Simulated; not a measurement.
# V_N (+1) in a 72-atom cell of GaN (P6_3mc), part 2 of 2

How does the lattice of GaN (P6_3mc) respond to V_N at charge +1, and which states lie at the filling edge? The model is a cell of 72 host atoms with 1 N taken out.

Plane-wave PAW DFT, r2SCAN and HSE06; relaxation and single points of a defect supercell at fixed charge in a uniform background.

So far. Step 3 (Single point on the relaxed structure): Under r2SCAN at the first k-point of a 2×2×2 shifted mesh, the highest filled state is spread over 18 of 71 atoms, and the lowest empty one, 2.98 eV above it, is spread over 11 of 71 atoms.

### 4. Relaxation, HSE06

Level of this step: plane-wave PAW DFT, HSE06; relaxation of all atoms of a supercell at fixed charge in a uniform background; PAW set soft_1.

A change of functional changes the forces, most of all where a carrier localises, so the structure is relaxed again under HSE06.

The sampling is now one point at (¼, ¼, ¼).

Contents of qp1.hrelax/input.yaml:

```yaml
crystal:
  checkpoint: "../qp1.relax.run"
  host: checkpoint
total_charge: 1
basis:
  ecutwfc: 420
  xc_grid: 2
hamiltonian:
  xc: hse06
  pseudopotentials: { kind: paw, paw: { folder: soft_1 } }
kpoints:
  mp_grid: { grid: [1, 1, 1], shift: [0.25, 0.25, 0.25] }
scf:
  occupations: { method: fixed }
  max_iter: 80
output:
  forces: true
  charged_corrections:
    epsilon: [5.83, 5.83, 6.02]
    static_epsilon: [10.1, 10.1, 11.19]
    defect_position: [0.555556, 0.444444, 0.437947]
relax:
  f_tol: 0.03
  max_steps: 40
  escape_saddle: false
checkpoint:
  write: "../qp1.hrelax.run"
  compress: false
  write_wavefunctions: true
  write_every: 100000
```

On the command line:

```bash
> dft run input.yaml --threads 32 --pin off --max-ram 84787MiB --backend cuda --events-out ev --progress --plain --runs-dir out --max-vram 78GiB
```

Numbers of over 12 decimals in the logs are rounded to 6 here.

The program printed:

```text
[...]
Warning: kpoints.mp_grid.shift: disabling space-group detection — at a shift other than 0 and half a step a hybrid functional's run that is held to the crystal's symmetry can end above its lowest state, and by default nothing tells of it, so the full k-mesh [...]
[...]
exact exchange: scf.exx.singularity resolves to wigner_seitz, which cuts the screened interaction at the faces of the exchange supercell's Wigner-Seitz cell, so that each pair interacts once, at the shortest of its separations (the periodic images that this [...]
[...]
davidson cushion auto → on  (no smearing: the cushion is to keep the highest requested band from converging to the state above it; pin scf.eigensolver.cushion to override)
[...]
Crystal: 71 atoms, lattice volume = 818.845 Å³
Basis set: ecut = 420 eV, 15995 PW (Γ), exchange–correlation on 128×128×144 points (8 copies of the dense FFT grid, shifted against one another)
[...]
Free energy (F): -149688.268334 eV
[...]
Internal energy: -149688.268334 eV  (E = F + TS)
E sigma→0 (E₀):  -149688.268334 eV
Fermi energy:    8.991936 eV
[...]
--- Forces (eV/Å), atoms counted from 1 ---
  atom   1  Ga    -0.00239310     0.00077149    -0.00549380
  atom   2  Ga     0.00016058     0.00000250    -0.00440135
  [... 4 atoms left out ...]
  [... 65 more lines of this table ...]
  max |Σ_I F_I| component: 1.57e-3 eV/Å
[...]
--- Band table (eV) ---
[...]
guard bands above this table: 36 of the run's 392 bands. The solve was not asked for them (output.publish_guard_bands: true or output.eigenvalues: true publishes all)
--- Relaxed structure (3 steps of the walk, 3 accepted, 0 SCFs on fresh bases) ---
  F+E_penalty+E_count = -149688.26833372 eV   max|allowed force component| = 1.640e-2 eV/Å
  atoms:
    - { symbol: Ga, position: [0.221472, 0.110791, 0.249005] }
    - { symbol: Ga, position: [0.110671, 0.221922, 0.499838] }
    [... 4 atoms left out ...]
  [... 65 more lines of this table ...]
```

Wall time 16 s (1 × NVIDIA GB200 with 32 threads of Arm Neoverse V2, shared host); peak memory 2.5 GiB; 72 s of CPU time.

Step by step:

```tsv
step	energy less that of the first step (eV)	largest force component (eV/Å)
1	0.0000	0.1349
2	-0.0021	0.0342
3	-0.0026	0.0164
```

The atoms that moved most (Å):

```tsv
atom	dx	dy	dz	length
Ga33	0.001	0.000	-0.014	0.014
Ga34	-0.007	0.004	0.004	0.009
Ga26	0.000	-0.008	0.003	0.008
Ga57	0.007	0.004	0.003	0.008
```

The largest force component ends at 0.0164 eV/Å, within the tolerance of 0.03 eV/Å. The energy fell by 0.00 eV.

Neighbours of the ideal centre at the end:

```tsv
atom	distance (Å)
Ga34	1.955
Ga26	1.973
Ga57	1.978
Ga33	1.999
N39	3.158
N32	3.158
N28	3.159
N59	3.160
N63	3.161
N35	3.165
N27	3.169
N11	3.169
N58	3.171
N42	3.172
N3	3.172
N66	3.177
```

### 5. Single point on the relaxed structure

This run also reports how far each state near the gap is spread.

Contents of qp1.hyb/input.yaml:

```yaml
crystal:
  checkpoint: "../qp1.hrelax.run"
  host: checkpoint
total_charge: 1
basis:
  ecutwfc: 420
  xc_grid: 2
hamiltonian:
  xc: hse06
  pseudopotentials: { kind: paw, paw: { folder: soft_1 } }
kpoints:
  mp_grid: { grid: [1, 1, 1], shift: [0.25, 0.25, 0.25] }
scf:
  occupations: { method: fixed }
  max_iter: 80
output:
  forces: true
  charged_corrections:
    epsilon: [5.83, 5.83, 6.02]
    static_epsilon: [10.1, 10.1, 11.19]
    defect_position: [0.555556, 0.444444, 0.437947]
  eigenvalues: true
  eigenstates: { localisation: true }
checkpoint:
  read: "../qp1.hrelax.run"
  write: "../qp1.hyb.run"
  compress: false
  write_wavefunctions: false
  write_every: 100000
```

The program printed:

```text
[...]
GPU FFT provider: cuFFT
GPU libraries: cuBLAS 13.8.1, cuFFT 12.4.0, cuSOLVER 12.3.2
[...]
Crystal: 71 atoms, lattice volume = 818.845 Å³
Basis set: ecut = 420 eV, 15995 PW (Γ), exchange–correlation on 128×128×144 points (8 copies of the dense FFT grid, shifted against one another)
Bands: 392, of which v1, the nominal top of the filled ones, is band 321 counted from 1 (320 counted from 0)
Symmetry: 1 space group operations
k-points: 1
[...]
GPU buffer pool allocated for 294912 grid points (all kernels)
GPU transforms: local potential and band sums: pruned to the plane-wave sphere, on 64×64×72
[...]
Exchange kernel: α = 0.2500, screened, ω = 0.2079 Å⁻¹, Wigner–Seitz truncation, v(0) = 874.4011 eV·Å³, q-mesh 1×1×1, nearest image of the exchange supercell L = 9.55 Å, pair-density grid 45×45×48, without the augmentation charges, whose exchange is taken in [...]
Frozen-core exchange: fock
[...]
SCF iter   2: F=-149688.268334 eV  HF=-149688.268334 eV  |Δ(HF+E_count)|=   5.91e-9  Δρ=1.86e-6  dr2=5.34e-8  Hψ=1071
SCF 1 converged in 2 iterations: F = -149688.268334 eV  dr2 = 5.34e-8
  Residual-converged pass: ⟨swp⟩=2.0  Hψ=792  notcnv=0  max |occ|·‖R‖ = 6.1e-6 eV (tolerance 6.7e-6 eV)  dr2=5.41e-8  dr2_onsite=2.70e-9  max |Δocc| = 0.0e0
[...]
hybrid outer 1: dexx = +7.148e-9 eV, tail = 1.15e-7 eV
[...]
SCF 2 converged in 4 iterations: F = -149688.268334 eV  dr2 = 1.21e-9
[...]
Free energy (F): -149688.268334 eV
[...]
Internal energy: -149688.268334 eV  (E = F + TS)
E sigma→0 (E₀):  -149688.268334 eV
Fermi energy:    8.991890 eV
[...]
--- Forces (eV/Å), atoms counted from 1 ---
  atom   1  Ga    -0.00231219     0.00092483    -0.00548662
  atom   2  Ga     0.00031038     0.00013424    -0.00444409
  [... 4 atoms left out ...]
  [... 65 more lines of this table ...]
  max |Σ_I F_I| component: 1.08e-5 eV/Å
[...]
--- Band table (eV) ---
[...]
```

It took 6.8 s on 1 × NVIDIA GB200 with 32 threads; peak memory 2.3 GiB; 37 s of CPU time.

Under HSE06 at one point at (¼, ¼, ¼), the highest filled state is spread over 15 of 71 atoms, and the lowest empty one, 3.59 eV above it, is spread over 11 of 71 atoms.

### 6. One more run at this charge

A result that moves with a numerical setting isn't converged in it, so settings are changed against the first run's last step.

Contents of qp1.relax.try0/input.yaml:

```yaml
crystal:
  lattice:
    - [9.54981782, 0.0, 0.0]
    - [-4.77490891, 8.27038483, 0.0]
    - [0.0, 0.0, 10.36766346]
  atoms:
    - { symbol: Ga, position: [0.221469, 0.110695, 0.249103] }
    - { symbol: Ga, position: [0.110662, 0.221897, 0.499787] }
    - { symbol: "N", position: [0.223363, 0.112534, 0.437564] }
    - { symbol: "N", position: [0.111516, 0.222175, 0.187405] }
    - { symbol: Ga, position: [0.221935, 0.111189, 0.749397] }
    - { symbol: Ga, position: [0.111004, 0.222631, 0.998912] }
    - { symbol: "N", position: [0.222687, 0.111748, 0.9377] }
    - { symbol: "N", position: [0.111397, 0.222211, 0.68762] }
    - { symbol: Ga, position: [0.221479, 0.443688, 0.24856] }
    - { symbol: Ga, position: [0.111909, 0.556798, 0.499794] }
    - { symbol: "N", position: [0.223536, 0.444169, 0.437375] }
    - { symbol: "N", position: [0.111398, 0.555516, 0.187647] }
    - { symbol: Ga, position: [0.222135, 0.444006, 0.749107] }
    - { symbol: Ga, position: [0.111246, 0.556234, 0.998883] }
    - { symbol: "N", position: [0.222573, 0.445092, 0.937447] }
    - { symbol: "N", position: [0.111456, 0.555594, 0.687509] }
    - { symbol: Ga, position: [0.222682, 0.777807, 0.248761] }
    - { symbol: Ga, position: [0.111769, 0.888906, 0.499785] }
    - { symbol: "N", position: [0.22246, 0.778067, 0.437396] }
    - { symbol: "N", position: [0.111526, 0.888932, 0.187819] }
    - { symbol: Ga, position: [0.222663, 0.777917, 0.749716] }
    - { symbol: Ga, position: [0.111225, 0.889289, 0.999095] }
    - { symbol: "N", position: [0.222236, 0.778295, 0.937738] }
    - { symbol: "N", position: [0.111523, 0.88905, 0.687575] }
    - { symbol: Ga, position: [0.556663, 0.110927, 0.248618] }
    - { symbol: Ga, position: [0.443352, 0.219906, 0.500007] }
    - { symbol: "N", position: [0.5563, 0.113006, 0.437409] }
    - { symbol: "N", position: [0.445046, 0.223045, 0.189939] }
    - { symbol: Ga, position: [0.556573, 0.111287, 0.749353] }
    - { symbol: Ga, position: [0.444344, 0.222702, 0.999195] }
    - { symbol: "N", position: [0.555238, 0.111943, 0.937666] }
    - { symbol: "N", position: [0.445478, 0.223921, 0.686437] }
    - { symbol: Ga, position: [0.555642, 0.444793, 0.246566] }
    - { symbol: Ga, position: [0.444643, 0.556032, 0.499059] }
    - { symbol: "N", position: [0.444972, 0.555518, 0.18922] }
    - { symbol: Ga, position: [0.555908, 0.444767, 0.750509] }
    - { symbol: Ga, position: [0.444285, 0.556123, 0.998802] }
    - { symbol: "N", position: [0.555504, 0.444933, 0.93838] }
    - { symbol: "N", position: [0.445539, 0.555115, 0.686277] }
    - { symbol: Ga, position: [0.556803, 0.778975, 0.248534] }
    - { symbol: Ga, position: [0.443747, 0.888512, 0.499807] }
    - { symbol: "N", position: [0.556349, 0.777083, 0.437227] }
    - { symbol: "N", position: [0.444943, 0.889056, 0.187679] }
    - { symbol: Ga, position: [0.556636, 0.778536, 0.749207] }
    - { symbol: Ga, position: [0.444328, 0.889364, 0.998918] }
    - { symbol: "N", position: [0.555355, 0.777917, 0.937612] }
    - { symbol: "N", position: [0.444926, 0.889148, 0.687503] }
    - { symbol: Ga, position: [0.889312, 0.111172, 0.248593] }
    - { symbol: Ga, position: [0.778409, 0.222155, 0.499939] }
    - { symbol: "N", position: [0.889075, 0.111427, 0.437275] }
    - { symbol: "N", position: [0.778099, 0.222234, 0.18739] }
    - { symbol: Ga, position: [0.889333, 0.111289, 0.749618] }
    - { symbol: Ga, position: [0.777841, 0.22267, 0.998893] }
    - { symbol: "N", position: [0.88886, 0.111628, 0.937629] }
    - { symbol: "N", position: [0.778229, 0.222387, 0.687666] }
    - { symbol: Ga, position: [0.88953, 0.443735, 0.24851] }
    - { symbol: Ga, position: [0.780654, 0.557269, 0.499999] }
    - { symbol: "N", position: [0.887508, 0.444175, 0.437213] }
    - { symbol: "N", position: [0.777432, 0.555433, 0.189995] }
    - { symbol: Ga, position: [0.889324, 0.444012, 0.74945] }
    - { symbol: Ga, position: [0.777707, 0.556174, 0.999221] }
    - { symbol: "N", position: [0.888595, 0.445311, 0.937784] }
    - { symbol: "N", position: [0.776772, 0.555147, 0.686521] }
    - { symbol: Ga, position: [0.889786, 0.779029, 0.249135] }
    - { symbol: Ga, position: [0.77859, 0.889863, 0.499777] }
    - { symbol: "N", position: [0.88812, 0.777287, 0.437543] }
    - { symbol: "N", position: [0.778309, 0.888952, 0.187434] }
    - { symbol: Ga, position: [0.88945, 0.778739, 0.749423] }
    - { symbol: Ga, position: [0.777868, 0.88955, 0.998958] }
    - { symbol: "N", position: [0.8887, 0.777791, 0.937781] }
    - { symbol: "N", position: [0.77831, 0.889175, 0.687643] }
  host:
    repeats: [3, 3, 2]
    atoms:
      - { symbol: Ga, position: [0.666667, 0.333333, 0.499106] }
      - { symbol: Ga, position: [0.333333, 0.666667, 0.999106] }
      - { symbol: "N", position: [0.666667, 0.333333, 0.875894] }
      - { symbol: "N", position: [0.333333, 0.666667, 0.375894] }
total_charge: 1
basis:
  ecutwfc: 500
  xc_grid: 3
hamiltonian:
  xc: r2scan
  pseudopotentials: { kind: paw, paw: { folder: soft_1 } }
kpoints:
  mp_grid: { grid: [1, 1, 1], shift: [0.25, 0.25, 0.25] }
scf:
  occupations: { method: fixed }
  mixing: { algorithm: anderson, beta: 0.2 }
  max_iter: 80
output:
  forces: true
  charged_corrections:
    epsilon: [5.83, 5.83, 6.02]
    static_epsilon: [10.1, 10.1, 11.19]
    defect_position: [0.555556, 0.444444, 0.437947]
  eigenvalues: true
```

The program printed:

```text
[...]
GPU FFT provider: cuFFT
GPU libraries: cuBLAS 13.8.1, cuFFT 12.4.0, cuSOLVER 12.3.2
[...]
Crystal: 71 atoms, lattice volume = 818.845 Å³
Basis set: ecut = 500 eV, 20899 PW (Γ), exchange–correlation on 216×216×240 points (27 copies of the dense FFT grid, shifted against one another)
Bands: 392, of which v1, the nominal top of the filled ones, is band 321 counted from 1 (320 counted from 0)
Symmetry: 1 space group operations
[...]
k-points: 1
[...]
GPU buffer pool allocated for 414720 grid points (all kernels)
[...]
SCF iter   1: F=—  HF=-149992.457066 eV  |Δ(HF+E_count)|=         —  Δρ=1.18e-1  dr2=8.84e1  dr2_τ=9.78e0  Hψ=1087
[...]
SCF iter   3: F=—  HF=-149975.224290 eV  |Δ(HF+E_count)|=    5.87e0  Δρ=4.94e-2  dr2=1.24e1  dr2_τ=1.10e-1  Hψ=648  κ⁻¹=4.7e-2(r=2)
automatic band count: iteration 3 solves 372 bands in place of 392: the levels show a gap, and the empty bands left out lie too high to hold charge; the band table lists the bands solved (type scf.n_extra_bands for more)
SCF iter   4: F=—  HF=-149974.449947 eV  |Δ(HF+E_count)|=   7.74e-1  Δρ=2.67e-2  dr2=3.07e0  dr2_τ=1.14e-1  Hψ=490  κ⁻¹=4.2e-4(r=3)
[...]
SCF iter  17: F=-149974.253675 eV  HF=-149974.253675 eV  |Δ(HF+E_count)|=   2.58e-7  Δρ=2.56e-6  dr2=1.70e-8  dr2_τ=4.32e-10  Hψ=1162
SCF 1 converged in 17 iterations: F = -149974.253675 eV  dr2 = 1.70e-8
[...]
SCF converged after 17 iterations
[...]
Free energy (F): -149974.253675 eV
[...]
Internal energy: -149974.253675 eV  (E = F + TS)
E sigma→0 (E₀):  -149974.253675 eV
Fermi energy:    9.280299 eV
[...]
--- Forces (eV/Å), atoms counted from 1 ---
  atom   1  Ga    -0.00354491     0.00241357    -0.00448257
  atom   2  Ga    -0.00055468     0.00703009     0.00083286
  [... 4 atoms left out ...]
  [... 65 more lines of this table ...]
  max |Σ_I F_I| component: 1.41e-3 eV/Å
[...]
--- Band table (eV) ---
[...]
```

Run time: 2.6 s. Hardware: 1 × NVIDIA GB200 with 32 threads; peak memory 1.4 GiB.

The change under test: basis.xc_grid = 3 (was 2), scf.mixing.algorithm = "anderson" and scf.mixing.beta = 0.2. Keys that steer the run, such as step limits, occupations and the start, can differ too, as the input shows.

The energy moves by 0.003 eV against the sound run on this structure.

From the caveats of place-levels on the HSE06 run of this state at one point at (¼, ¼, ¼), each cut to its opening words:

- charge +1: how wide its charge is, is not read beside other atoms or cores, and a band state would take no correction

### 7. Results

| Item | Value |
| --- | --- |
| charge | +1 |
| total moment | none, the run has no spin polarisation |
| energy gained in the first finished relaxation of this state as set up | 2.04 eV, from the randomly displaced start |
| largest displacement from the ideal sites (HSE06) | 0.04 Å, counted against the far atoms |
| atoms nearest to the centre (HSE06) | Ga 1.96, Ga 1.97, Ga 1.98, Ga 2.00, N 3.16, N 3.16, N 3.16, N 3.16, N 3.16, N 3.16, N 3.17, N 3.17, N 3.17, N 3.17 Å |
| correction by place-levels, image charge and alignment (HSE06) | 0.09 eV |
| highest filled state at the first k-point (r2SCAN, 2×2×2 shifted mesh) | spread over 18 of 71 atoms |
| lowest empty state at the first k-point (r2SCAN, 2×2×2 shifted mesh) | 2.98 eV above it, spread over 11 of 71 atoms |
| highest filled state at the first k-point (HSE06, one point at (¼, ¼, ¼)) | spread over 15 of 71 atoms |
| lowest empty state at the first k-point (HSE06, one point at (¼, ¼, ¼)) | 3.59 eV above it, spread over 11 of 71 atoms |

In words: At charge +1 the cell relaxes by 2.04 eV from its start (a figure that depends in part on that start) in its first finished relaxation; after the last one (HSE06) atoms stand up to 0.04 Å from the ideal sites; at the first k-point (r2SCAN, 2×2×2 shifted mesh) the highest filled state is spread over 18 of 71 atoms and the lowest empty one lies 2.98 eV above it. place-levels (HSE06) holds charge +1 at 0 μB, and puts (+2/+1) at 0.44 eV and (+1/0) at 2.96 eV above the valence top, with a gap of 3.20 eV. The energy fell by 2.044 eV from the randomly displaced start; against the sites as typed, Ga33 ends farthest off, by 0.03 Å, once the mean shift is taken out. Under HSE06, first to last step the energy falls by 0.003 eV; the largest move, 0.014 Å, is that of Ga33. Limits (HSE06 results): one k-point off the zone centre stands for the whole zone.

[Logs are printed without paths, hosts, clocks, repeated set-up lines and the standing remarks that a program may print on its own settings, such as how far it seeks lower states.]

[Hosts, paths, dates, database ids (printed as entryN), source tags and the programs' standing remarks are cut or masked in the printed files.]

[A defect's name tells the site on which it was built; relaxed atoms can leave that site.]

[For some hosts the program warned that the k-mesh of the response run may be too coarse for force constants and the static dielectric constant; such warnings are not shown here.]
